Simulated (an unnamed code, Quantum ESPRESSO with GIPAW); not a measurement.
**LiF: NMR parameters from first principles**

The task is to compute NMR shifts of LiF site by site and to simulate its spectra.

Method: DFT, PBE, plane-wave PAW (pslibrary 1.0.0 recipes), scalar-relativistic, GIPAW; a patched development version of the program, in Quantum ESPRESSO with GIPAW 8.0dev (patched build).

### 1. Starting point

Symmetry: P6_3mc, No. 186, hexagonal system. The conventional cell has a = 3.119 Å, b = 3.119 Å, c = 4.887 Å, α = 90.00°, β = 90.00°, γ = 120.00°. F has 4 Li at 1.88 to 1.89 Å nearest. Nearest to Li lie 4 F at 1.88 to 1.89 Å. Farther neighbours and most contacts between anions are not listed.

The cell is a computed entry of the Materials Project; it need not be the form that is stable at ambient conditions.

This structure had its atoms and cell relaxed beforehand (DFT, PBE, plane-wave PAW (pslibrary 1.0.0 recipes), Quantum ESPRESSO with GIPAW), starting from the database entry, since shieldings follow bond lengths closely.

### 2. The SCF step

GIPAW is a response on top of the ground state, so the wavefunctions come first. Their errors pass straight into the induced current, hence the tight threshold. No empty states are asked for: the response is solved without them. The mesh has a spacing of 0.34 Å⁻¹ at most. The PAW files were made with ld1.x from the pslibrary 1.0.0 recipes, with GIPAW reconstruction switched on.

Input file scf.in:

```
&control
  calculation = 'scf'
  prefix = 'x'
  outdir = './tmp/'
  pseudo_dir = './'
/
&system
  ibrav = 0
  nat = 4
  ntyp = 2
  ecutwfc = 55
  ecutrho = 330
  nbnd = 10
/
&electrons
  conv_thr = 1.0d-10
  mixing_beta = 0.7
  electron_maxstep = 100
/
ATOMIC_SPECIES
  F 18.998 F.pbe-n-kjpaw_psl.1.0.0-gipaw.UPF
  Li 6.940 Li.pbe-sl-kjpaw_psl.1.0.0-gipaw.UPF
CELL_PARAMETERS angstrom
  3.11880621 -0.00000000 0.00000000
  -1.55940310 2.70096540 0.00000000
  0.00000000 0.00000000 4.88708328
ATOMIC_POSITIONS crystal
  F 0.66666667 0.33333333 0.49385424
  F 0.33333333 0.66666667 0.99385424
  Li 0.66666667 0.33333333 0.88114376
  Li 0.33333333 0.66666667 0.38114376
K_POINTS automatic
  7 7 4 0 0 0
```

The run is started by

```console
$ mpirun -np 2 pw.x -nk 2 -in scf.in > scf.out
```

The log of the run:

```text
using ibrav=0 with symmetry is DISCOURAGED, use correct ibrav instead

     bravais-lattice index     =            0
     lattice parameter (alat)  =       5.8937  a.u.
     unit-cell volume          =     277.8138 (a.u.)^3
     number of atoms/cell      =            4
     number of atomic types    =            2
     number of electrons       =        20.00
     number of Kohn-Sham states=           10
     kinetic-energy cutoff     =      55.0000  Ry
     charge density cutoff     =     330.0000  Ry
     scf convergence threshold =      1.0E-10
     mixing beta               =       0.7000
     number of iterations used =            8  plain     mixing
     Exchange-correlation= SLA-PW-PBX-PBC
                           (   1   4   3   4   0   0   0)
[...]
F                 7.00    18.99800     F ( 1.00)
     Li                3.00     6.94000     Li( 1.00)

     12 Sym. Ops. (no inversion) found ( 6 have fractional translation)
[...]
number of k points=    24
[...]
Dense  grid:    28061 G-vectors     FFT dimensions: (  36,  36,  54)

     Smooth grid:    15259 G-vectors     FFT dimensions: (  27,  27,  48)

     Check: negative core charge=   -0.000003

     Initial potential from superposition of free atoms

     starting charge      19.9908, renormalised to      20.0000
     Starting wfcs are   18 randomized atomic wfcs

     Self-consistent Calculation

     iteration #  1     ecut=    55.00 Ry     beta= 0.70
     Davidson diagonalization with overlap
     ethr =  1.00E-02,  avg # of iterations =  1.0

     total energy              =    -149.18292823 Ry
     estimated scf accuracy    <       0.39827977 Ry

     iteration #  2     ecut=    55.00 Ry     beta= 0.70
     Davidson diagonalization with overlap
     ethr =  1.99E-03,  avg # of iterations =  3.4

     total energy              =    -149.29948602 Ry
     estimated scf accuracy    <       0.35965117 Ry

     iteration #  3     ecut=    55.00 Ry     beta= 0.70
     Davidson diagonalization with overlap
     ethr =  1.80E-03,  avg # of iterations =  2.0

     total energy              =    -149.37036270 Ry
     estimated scf accuracy    <       0.00218806 Ry

[...]
total energy              =    -149.37275887 Ry
[...]
iteration # 11     ecut=    55.00 Ry     beta= 0.70
     Davidson diagonalization with overlap
     ethr =  7.16E-12,  avg # of iterations =  2.0

     total energy              =    -149.37275887 Ry
     estimated scf accuracy    <          1.2E-10 Ry

     iteration # 12     ecut=    55.00 Ry     beta= 0.70
     Davidson diagonalization with overlap
     ethr =  6.11E-13,  avg # of iterations =  4.8

     End of self-consistent calculation
     [one-electron energies left out]

!    total energy              =    -149.37275887 Ry
     total all-electron energy =      -430.198218 Ry
     estimated scf accuracy    <          2.5E-12 Ry

     The total energy is the sum of the following terms:
     one-electron contribution =     -69.90490298 Ry
     hartree contribution      =      42.23163295 Ry
     xc contribution           =     -26.74054252 Ry
     ewald contribution        =     -72.78566139 Ry
     one-center paw contrib.   =     -22.17328494 Ry

     convergence has been achieved in  12 iterations
[...]
JOB DONE.
```

It converged in 12 cycles to an estimated accuracy of 2e-12 Ry, on 24 irreducible k-points.

### 3. Magnetic response

The job finds the current that a weak uniform field induces (applied as a long wave, q_gipaw) and the field that this current makes at each nucleus. On atoms with p or d valence electrons much of the paramagnetic part arises close to the nucleus, where the PAW partial waves rebuild the true states. pawproj makes the reconstruction use the PAW data sets' own projectors.

Input file nmr.in:

```
&inputgipaw
  job = 'nmr'
  prefix = 'x'
  tmp_dir = './tmp/'
  restart_mode = 'from_scratch'
  verbosity = 'low'
  q_gipaw = 0.01
  spline_ps = .true.
  conv_threshold = 1.0d-14
  use_nmr_macroscopic_shape = .true.
  pawproj(1) = .true.
  pawproj(2) = .true.
/
```

The run is started by

```console
$ mpirun -np 2 gipaw.x -nk 2 -in nmr.in > nmr.out
```

The log of the run:

```text
[banner, memory and clock lines left out]
[a note of our patched build left out]

     Parallelizing q-star over 1 images

     IMPORTANT: XC functional enforced from input :
     Exchange-correlation= PBE
                           (   1   4   3   4   0   0   0)
     Any further DFT definition will be discarded
     Please, verify this is what you really want

     Check: negative core charge=   -0.000003
[...]
WARNING: some symmetry operations do not permute x, y and z, so the susceptibility and the shape term are
     wrong: all shieldings move alike (in wurtzite BN nosym gave 13 and 6 ppm more at 3 and 6 points an axis).
     Run pw.x with nosym, and raise the mesh until the susceptibility stays

     alpha_pv=     80.9988 eV

     spline_ps is .false., expect some extrapolation errors

     q-space interpolation up to    66.00 Rydberg

     GIPAW job: nmr
     NMR macroscopic correction: yes
             0.6667          0.0000          0.0000
             0.0000          0.6667          0.0000
             0.0000          0.0000          0.6667
[...]
Computing the magnetic susceptibility     isolve=0    ethr=  0.1000E-13
     Starting from scratch
     k-point #    1 of    12      pool #  1
[...]
cdiaghg: 2 of 38 basis vectors are nearly dependent and left out; further cases are not reported
[...]
End of magnetic susceptibility calculation

     f-sum rule (1st term):
           -15.0453          0.0000          0.0000
             0.0000        -15.0453          0.0000
             0.0000         -0.0000        -15.0398

     f-sum rule (2nd term):
            -0.6955          0.0000          0.0000
             0.0000         -0.6955          0.0000
             0.0000          0.0000         -0.7009

     f-sum rule (should be   -15.7346):
           -15.7408          0.0000          0.0000
             0.0000        -15.7408          0.0000
             0.0000         -0.0000        -15.7407

[... susceptibilities left out ...]
     Contributions to the NMR chemical shifts: -------------------------------

     Macroscopic shape contribution in ppm:                    5.31
             5.7884         -0.0000         -0.0000
            -0.0000          5.7884         -0.0000
            -0.0000         -0.0000          4.3459

     Core contribution in ppm:

     Atom  1  F   pos: (  0.500000  0.288675  0.773856)  core sigma:         306.42
     Atom  2  F   pos: ( -0.000000  0.577350  1.557342)  core sigma:         306.42
     Atom  3  Li  pos: (  0.500000  0.288675  1.380728)  core sigma:           0.00
     Atom  4  Li  pos: ( -0.000000  0.577350  0.597242)  core sigma:           0.00

     Bare contribution in ppm:

     Atom  1  F   pos: (  0.500000  0.288675  0.773856)  bare sigma:         106.04
[...]
Atom  2  F   pos: ( -0.000000  0.577350  1.557342)  bare sigma:         106.04
[...]
Atom  3  Li  pos: (  0.500000  0.288675  1.380728)  bare sigma:          13.83
[...]
Atom  4  Li  pos: ( -0.000000  0.577350  0.597242)  bare sigma:          13.83
[...]
Diamagnetic contribution in ppm:

     Atom  1  F   pos: (  0.500000  0.288675  0.773856)  dia sigma:          43.27
[...]
Atom  2  F   pos: ( -0.000000  0.577350  1.557342)  dia sigma:          43.27
[...]
Atom  3  Li  pos: (  0.500000  0.288675  1.380728)  dia sigma:          70.26
[...]
Atom  4  Li  pos: ( -0.000000  0.577350  0.597242)  dia sigma:          70.26
[...]
Paramagnetic contribution in ppm:

     Atom  1  F   pos: (  0.500000  0.288675  0.773856)  para sigma:         214.79
[...]
Atom  2  F   pos: ( -0.000000  0.577350  1.557342)  para sigma:         214.79
[...]
Atom  3  Li  pos: (  0.500000  0.288675  1.380728)  para sigma:          -1.71
[...]
Atom  4  Li  pos: ( -0.000000  0.577350  0.597242)  para sigma:          -1.71
[...]
Paramagnetic US occ-occ contribution in ppm:

     Atom  1  F   pos: (  0.500000  0.288675  0.773856)  para_oo sigma:          -0.48
[...]
Atom  2  F   pos: ( -0.000000  0.577350  1.557342)  para_oo sigma:          -0.48
[...]
Atom  3  Li  pos: (  0.500000  0.288675  1.380728)  para_oo sigma:          -0.01
[...]
Atom  4  Li  pos: ( -0.000000  0.577350  0.597242)  para_oo sigma:          -0.01
[...]
Paramagnetic US L_R Q_R contribution in ppm:

     Atom  1  F   pos: (  0.500000  0.288675  0.773856)  para_lq sigma:        -298.98
[...]
Atom  2  F   pos: ( -0.000000  0.577350  1.557342)  para_lq sigma:        -298.98
[...]
Atom  3  Li  pos: (  0.500000  0.288675  1.380728)  para_lq sigma:          -0.30
[...]
Atom  4  Li  pos: ( -0.000000  0.577350  0.597242)  para_lq sigma:          -0.30
[...]
Total NMR chemical shifts in ppm: ---------------------------------------
     (adopting the Simpson convention for anisotropy and asymmetry)-----------

     Atom  1  F   pos: (  0.500000  0.288675  0.773856)  Total sigma:         376.36
           376.7505          0.0000          0.0000
             0.0000        376.7505         -0.0000
             0.0000         -0.0000        375.5885

     F       1    anisotropy:     -1.16    eta:    0.0000
[...]
Atom  2  F   pos: ( -0.000000  0.577350  1.557342)  Total sigma:         376.36
[... its tensor is left out ...]
     Atom  3  Li  pos: (  0.500000  0.288675  1.380728)  Total sigma:          87.39
            88.1182          0.0000          0.0000
             0.0000         88.1182         -0.0000
             0.0000         -0.0000         85.9301

     Li      3    anisotropy:     -2.19    eta:    0.0000
[...]
Atom  4  Li  pos: ( -0.000000  0.577350  0.597242)  Total sigma:          87.39
[... its tensor is left out ...]
```

The f-sum rule is met to 0.0062 of 15.7 (0.04 %). Converged shieldings require that this miss be small, but a small miss does not prove them. gipaw.x warns that with these symmetry operations the susceptibility and the shape term are unreliable; the other terms are not touched.

From the symmetric part of each tensor, with principal values σ11 ≤ σ22 ≤ σ33: σ_iso is their mean, the span is σ33 − σ11 and the skew 3(σ_iso − σ22)/span. (gipaw.x prints an anisotropy in another convention.)

```tsv
site	atom no.	atoms in cell	σ_iso (ppm)	span (ppm)	skew
F	1	2	371.1	0.3	-
Li	3	2	82.08	0.75	-1.00
```

The printed totals hold a macroscopic shape term of 5.3 ppm, which is taken off the shieldings here and below (some reference lines add a sphere's term back, as they say). It is the term of a spherical sample, from the valence susceptibility, a rough estimate, since the susceptibility converges slowly and lacks part of the PAW terms, above all in hexagonal and trigonal cells. Differences within the crystal don't depend on it, but shieldings of different compounds can't be compared to better than a few ppm without it.

An axis of order three or more runs through F and Li, so two principal values coincide and the skew is ±1.

How the isotropic values are made up (ppm). The core part is that of the free atom's core; bare is the current of the smooth valence states; the last two are what the PAW spheres add to the diamagnetic and the paramagnetic current:

```tsv
site	core	bare	reconstruction, dia	reconstruction, para
F	306.4	106.0	43.3	-84.7
Li	0.0	13.8	70.3	-2.0
```

### 4. Quadrupolar couplings

7Li has a quadrupole moment, which couples to the field gradient and broadens the lines. The gradient is a property of the ground-state density and needs no response; it is taken from a second code that counts the whole PAW charge. C_Q = eQV_zz/h, with Q = -0.0401 barn for 7Li.

This step: DFT, PBE, plane-wave PAW, default files (PAW set soft_2), scalar-relativistic, field gradients (unnamed code), on the same atoms.

Input file input.yaml:

```yaml
crystal:
  lattice:
    - [3.118806207, 0.0, 0.0]
    - [-1.559403103, 2.700965401, 0.0]
    - [0.0, 0.0, 4.887083281]
  atoms:
    - { symbol: F, position: [0.66666667, 0.33333333, 0.4938542372] }
    - { symbol: F, position: [0.33333333, 0.66666667, 0.9938542372] }
    - { symbol: Li, position: [0.66666667, 0.33333333, 0.8811437628] }
    - { symbol: Li, position: [0.33333333, 0.66666667, 0.3811437628] }
kpoints:
  mp_grid: { grid: [7, 7, 4] }
scf:
  occupations: { method: fixed }
hamiltonian:
  xc: pbe
output:
  forces: false
  stress: false
  efg: { quadrupole_moments_barn: { Li: -0.0401 } }
```

The run is started by

```console
$ dft run input.yaml --threads 2 --pin off --max-ram 4096MiB --backend cpu --events-out ev --progress --plain --runs-dir out
```

The log of the run:

```text
[... set-up, SCF cycles and energies left out ...]
--- PAW observables at the nuclei: V_zz in 10²¹ V/m², potentials from the cell's mean, atoms counted from 1 ---
  atom   1  F  V_zz =    -0.117470   η = 0.0000   by run symmetry: allowed
  atom   2  F  V_zz =    -0.117470   η = 0.0000   by run symmetry: allowed
  atom   3  Li V_zz =    +0.021531   η = 0.0000   by run symmetry: allowed   C_q = -0.0209 MHz
  atom   4  Li V_zz =    +0.021531   η = 0.0000   by run symmetry: allowed   C_q = -0.0209 MHz
[the lines on potentials at the nuclei are left out]
```

It took 0.69 s on 2 threads; peak memory 0.27 GiB.

gipaw.x (job efg) gives them too; on PAW files it lacks the augmentation charge of neighbouring atoms. V_zz in 10²¹ V/m²:

```tsv
site	unnamed code	gipaw.x	η_Q, first	η_Q, second
F	-0.117	-0.123	0.00	0.00
Li	0.022	0.010	0.00	0.00
```

Gradients over 0.05 agree within 5 %.

Among nuclei of half-integer spin the second-order effect is largest for 7Li on Li (spin 3/2, C_Q -0.02 MHz): at 9.4 T it moves the centre of gravity of the MAS line by -4.5e-4 ppm from δ_iso, and by a quarter of that at twice the field, by δ_Q = −(3/40)(C_Q/ν0)²(1 + η²/3)[I(I+1) − 3/4]/[I²(2I−1)²] × 10⁶ ppm with ν0 = 155.6 MHz.

### 5. NMR parameters by site

Spectra are read against a reference compound, and shifts rise as shieldings fall. A slope other than one corrects for the functional's tendency to overstate or understate differences of shielding. For ¹H and ⁷Li, with little paramagnetic shielding, slope and scatter come mostly from geometry, vibration and the shape term.

Reference lines, from the same functional and files: 19F: δ = (115.9 − σ) / 1.171, zero at CFCl3, fitted to 6 measured values, from BaF2, CdF2, KF, MgF2, NaF and ZnF2, with a scatter of 6.7 ppm r.m.s. (this compound left out) (CaF2 fall off this line, as semilocal functionals put their cations' empty d or f shells too low, and are left out), on σ without the shape term; 7Li: δ = (88.17 − σ), zero at aqueous Li+, fitted to 4 measured values, from Li2O, Li2S, LiBr and LiCl, with a scatter of 1.2 ppm r.m.s. (this compound left out), with σ taken with the shape term of a sphere (5.3 ppm here). Kinds of site that fitted badly were split off after the misses were seen, so the scatter is that of the points kept.

Covalently bonded atoms count as neighbours within 1.18 times the sum of their radii. Otherwise a cation's neighbours lie within 1.2 times its shortest bond (1.3 for large cations, each anion's radius taken off where they differ), and an anion's are the cations that count it.

```tsv
site	atom no.	atoms in cell	surroundings	bonds (Å)	δ_iso (ppm)	C_Q (MHz)	η_Q
F	1	2	bound to Li4	1.88 to 1.89	-217.9	-	-
Li	3	2	LiF4	1.88 to 1.89	0.78	-0.021	0.00
```

Simulated spectrum, 19F MAS at 60 kHz, 9.4 T (376.7 MHz), lines broadened by 2 ppm; rigid lattice, with dipolar and J couplings left out: a single narrow line at -217.9 ppm.

Simulated spectrum, 7Li fast MAS, 7.05 T (116.7 MHz), central transition to second order, lines broadened by 0.5 ppm; rigid lattice, with dipolar and J couplings and satellite transitions left out: a single narrow line at 0.78 ppm.

### 6. Other settings and structures

Each row names what was changed: the structure as given shows what the relaxation did; another cutoff tests the basis; another file of one element tests how much hangs on the way the file is built; another mesh tests the sampling of the zone.

Changes of σ_iso (ppm) against the run above (PBE, cutoffs 55 and 330 Ry, mesh 7×7×4). A run is marked as doubtful where the f-sum miss passes 0.015 electrons, or that much for each three atoms in larger cells (with Tl, Pb, Hg, Bi or Sn a third of that, or a mesh spacing over 0.26 Å⁻¹), or where the susceptibility is unphysically large.

```tsv
run	f-sum miss	F	Li
structure as given	0.0062	-4.0	-0.59
cutoffs 35 and 330 Ry (marked)	0.083	+0.8	+0.12
file Li.pbe-s-kjpaw, cutoffs 115 and 690 Ry	3.0e-4	-0.7	-0.05
mesh 4×4×2 (coarse on purpose)	0.0085	-1.1	-0.02
```

The largest move is -4.0 ppm, on F, from structure as given.

### 7. Summary of results

```
19F shift       : -217.9 ppm
7Li shift       : 0.78 ppm
7Li size of C_Q : 0.021 MHz
```

What this shows: 19F has one site (bound to Li4), with isotropic shift -217.9 ppm. 7Li has one site (LiF4), with isotropic shift 0.78 ppm and C_Q -0.02 MHz. A finer mesh and a higher cutoff were not carried through on these files. The run with mesh 4×4×2 is off by 1.1 ppm on F. This build of gipaw.x prints that it is not audited and that its numbers are no references by themselves. It also reports spline_ps as false although the input sets it; why was not traced. The sphere term behind these shifts is unreliable in hexagonal and trigonal cells, by up to a few ppm. 1 further run of this session failed or came with warnings and is not shown (1 stopped by an error).

[Banner, clock, file and message-heading lines were taken out of the pw.x and gipaw.x logs.]

[Logs are printed without paths, hosts, clocks, repeated set-up lines and the standing remarks that a program may print on its own settings, such as how far it seeks lower states.]

[Hosts, paths, dates, database ids (printed as entryN), source tags and the programs' standing remarks are cut or masked in the printed files.]

[Where no reference line passes its bar on scatter, no shift is given, so a measured shift of this compound may stand uncompared.]
